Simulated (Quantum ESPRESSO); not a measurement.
# Energy-loss spectra of LiH at finite momentum, part 2 of 2

What would EELS show for LiH at finite q? The cell comes from an older database entry, whose edges can differ from later determinations, mostly by under a per cent.

Quantum ESPRESSO 7.5; DFT, PBE, plane waves with norm-conserving potentials (PseudoDojo), scalar-relativistic, Liouville-Lanczos linear response at finite momentum transfer.

So far. Step 2 (Ground state): There is a gap, 3.30 eV on this mesh (points off the mesh can give less).

The database entry behind the starting cell differs from later determinations by our own check (the deuteride, about 0.2 % short), so it need not match the best structure at ambient conditions.

**4. Loss function, TDDFT (continued)**

|q| = 0.30 Å⁻¹. The momentum lies along (1.00, 0.00, 0.00); sum at mesh points, not converged in k. Loss function −Im 1/ε(q,E), q = 0.30 Å⁻¹ against energy loss; read off at these points:

energy loss (eV), loss function −Im 1/ε(q,E), q = 0.30 Å⁻¹ and a bar from the least value:
```
      0.0       0.00 
      1.0       0.00 
      2.0       0.01 
      3.0       0.01 
      4.0       0.01 
      5.0       0.02 
      6.0       0.04 
      7.0       0.15 ##
      8.0       0.29 ####
      9.0       0.42 #####
     10.0       0.55 #######
     11.0       0.72 #########
     12.0       0.96 ############
     13.0       1.33 ################
     14.0       1.88 #######################
     15.0       2.39 ##############################
     15.3       2.43 ##############################
     16.0       2.18 ###########################
     17.0       1.40 #################
     18.0       0.80 ##########
     19.0       0.47 ######
     20.0       0.30 ####
     21.0       0.20 ###
     22.0       0.15 ##
     23.0       0.11 #
     24.0       0.09 #
     25.0       0.08 #
     26.0       0.07 #
     27.0       0.07 #
     28.0       0.07 #
     29.0       0.06 #
     30.0       0.06 #
     31.0       0.05 #
     32.0       0.05 #
     33.0       0.04 
     34.0       0.04 
     35.0       0.03 
     36.0       0.03 
     37.0       0.03 
     38.0       0.02 
     39.0       0.02 
     40.0       0.02
```

The loss function −Im 1/ε(q,E), q = 0.30 Å⁻¹ has its highest peak at 15.3 eV.

**5. Loss function, RPA**

At finite momentum transfer the loss function −Im 1/ε shows plasmons and single-particle transitions.

Contents of eels.in:

```
&lr_input
  prefix = 'x'
  outdir = './tmp'
  restart = .false.
/
&lr_control
  calculator = 'lanczos'
  itermax = 300
  q1 = 0.13753
  q2 = 0.0
  q3 = 0.0
  approximation = 'RPA_with_CLFE'
  pseudo_hermitian = .true.
/
```

Contents of spectrum.in:

```
&lr_input
  prefix = 'x'
  outdir = './tmp'
  eels = .true.
  itermax0 = 300
  itermax = 20000
  extrapolation = 'osc'
  epsil = 0.02205
  units = 1
  start = 0.0
  end = 40
  increment = 0.08
/
```

Started as:

```
$ mpirun -n 4 turbo_eels.x -nk 4 -in eels.in
$ turbo_spectrum.x -in spectrum.in
```

What it wrote:

```text
[banner, memory and clock lines left out]

     IMPORTANT: XC functional enforced from input :
     Exchange-correlation= PBE
                           (   1   4   3   4   0   0   0)
     Any further DFT definition will be discarded

     G-vector sticks info

     I. Timrov, N. Vast, R. Gebauer, and S. Baroni,
     Electron energy loss and inelastic x-ray scattering cross sections
     from time-dependent density-functional perturbation theory
     Phys. Rev. B 88, 064301 (2013); ibid. 91, 139901 (2015).

     I. Timrov, N. Vast, R. Gebauer, and S. Baroni,
[...]
Lanczos iteration:    299
     alpha(00000299)=  0.000000
     beta (00000299)= 46.185266
     gamma(00000299)= 46.185266
     z1=       1  0.000000000000000E+00  0.000000000000000E+00

     Lanczos iteration:    300
     alpha(00000300)=  0.000000
     beta (00000300)= 46.450230
     gamma(00000300)= 46.450230
     z1=       1 -0.335308556790938E-02 -0.108526037909126E-13
     End of Lanczos iterations

     Finished linear response calculation...

                                        0.00s GPU  (     150 calls)
                                        0.00s GPU  (    5100 calls)

     US routines

     EELS routines
                                        0.00s GPU  (     150 calls)
```

Run time: 32 s. Hardware: 4 MPI ranks of Arm Neoverse V2, shared host; peak memory 0.08 GiB.

Read-outs, printed or worked out from the files:

| Quantity | Value |
| --- | --- |
| f-sum rule violated by | 54.38 % |
| centre of weight of the strongest loss peak in the window | 15.34 eV |

|q| = 0.30 Å⁻¹. The momentum lies along (1.00, 0.00, 0.00); sum at mesh points, not converged in k. Loss function −Im 1/ε(q,E), q = 0.30 Å⁻¹ against energy loss; read off at these points:

energy loss (eV), loss function −Im 1/ε(q,E), q = 0.30 Å⁻¹ and a bar from the least value:
```
      0.0       0.00 
      1.0       0.00 
      2.0       0.01 
      3.0       0.01 
      4.0       0.01 
      5.0       0.02 
      6.0       0.04 #
      7.0       0.16 ##
      8.0       0.31 ####
      9.0       0.42 ######
     10.0       0.55 ########
     11.0       0.69 ##########
     12.0       0.89 #############
     13.0       1.18 #################
     14.0       1.59 #######################
     15.0       2.00 #############################
     15.5       2.08 ##############################
     16.0       2.01 #############################
     17.0       1.48 #####################
     18.0       0.92 #############
     19.0       0.56 ########
     20.0       0.36 #####
     21.0       0.24 ###
     22.0       0.18 ###
     23.0       0.14 ##
     24.0       0.11 ##
     25.0       0.10 #
     26.0       0.09 #
     27.0       0.08 #
     28.0       0.08 #
     29.0       0.08 #
     30.0       0.07 #
     31.0       0.07 #
     32.0       0.06 #
     33.0       0.05 #
     34.0       0.05 #
     35.0       0.04 #
     36.0       0.04 #
     37.0       0.03 
     38.0       0.03 
     39.0       0.03 
     40.0       0.03
```

The centre of weight of the strongest loss peak goes from 15.1 to 15.3 eV, at about the same cost.

**6. Outcome**

```
centre of weight of the strongest loss peak in the window (loss function, TDDFT, q = 0.30 per Å) : 15.1 eV
centre of weight of the strongest loss peak in the window (loss function, RPA, q = 0.30 per Å)   : 15.3 eV
```

The centre of weight of the loss peak moves in “loss function, RPA” (+1 %). At q = 0.30 Å⁻¹ the loss function has distinct maxima near 15.3 eV. Heights and fine structure depend on the k-mesh and the broadening typed, and on the length of the Lanczos chain. The window ends at 40 eV, and stronger loss can lie above it. Excitons are missing, and the PBE gap shifts the onset of loss.

[Machine, clock, banner and «Message from routine» lines are left out of the logs.]

[Logs are printed without paths, hosts, clocks, repeated set-up lines and the standing remarks that a program may print on its own settings, such as how far it seeks lower states.]

[Hosts, paths, dates, database ids (printed as entryN), source tags and the programs' standing remarks are cut or masked in the printed files.]
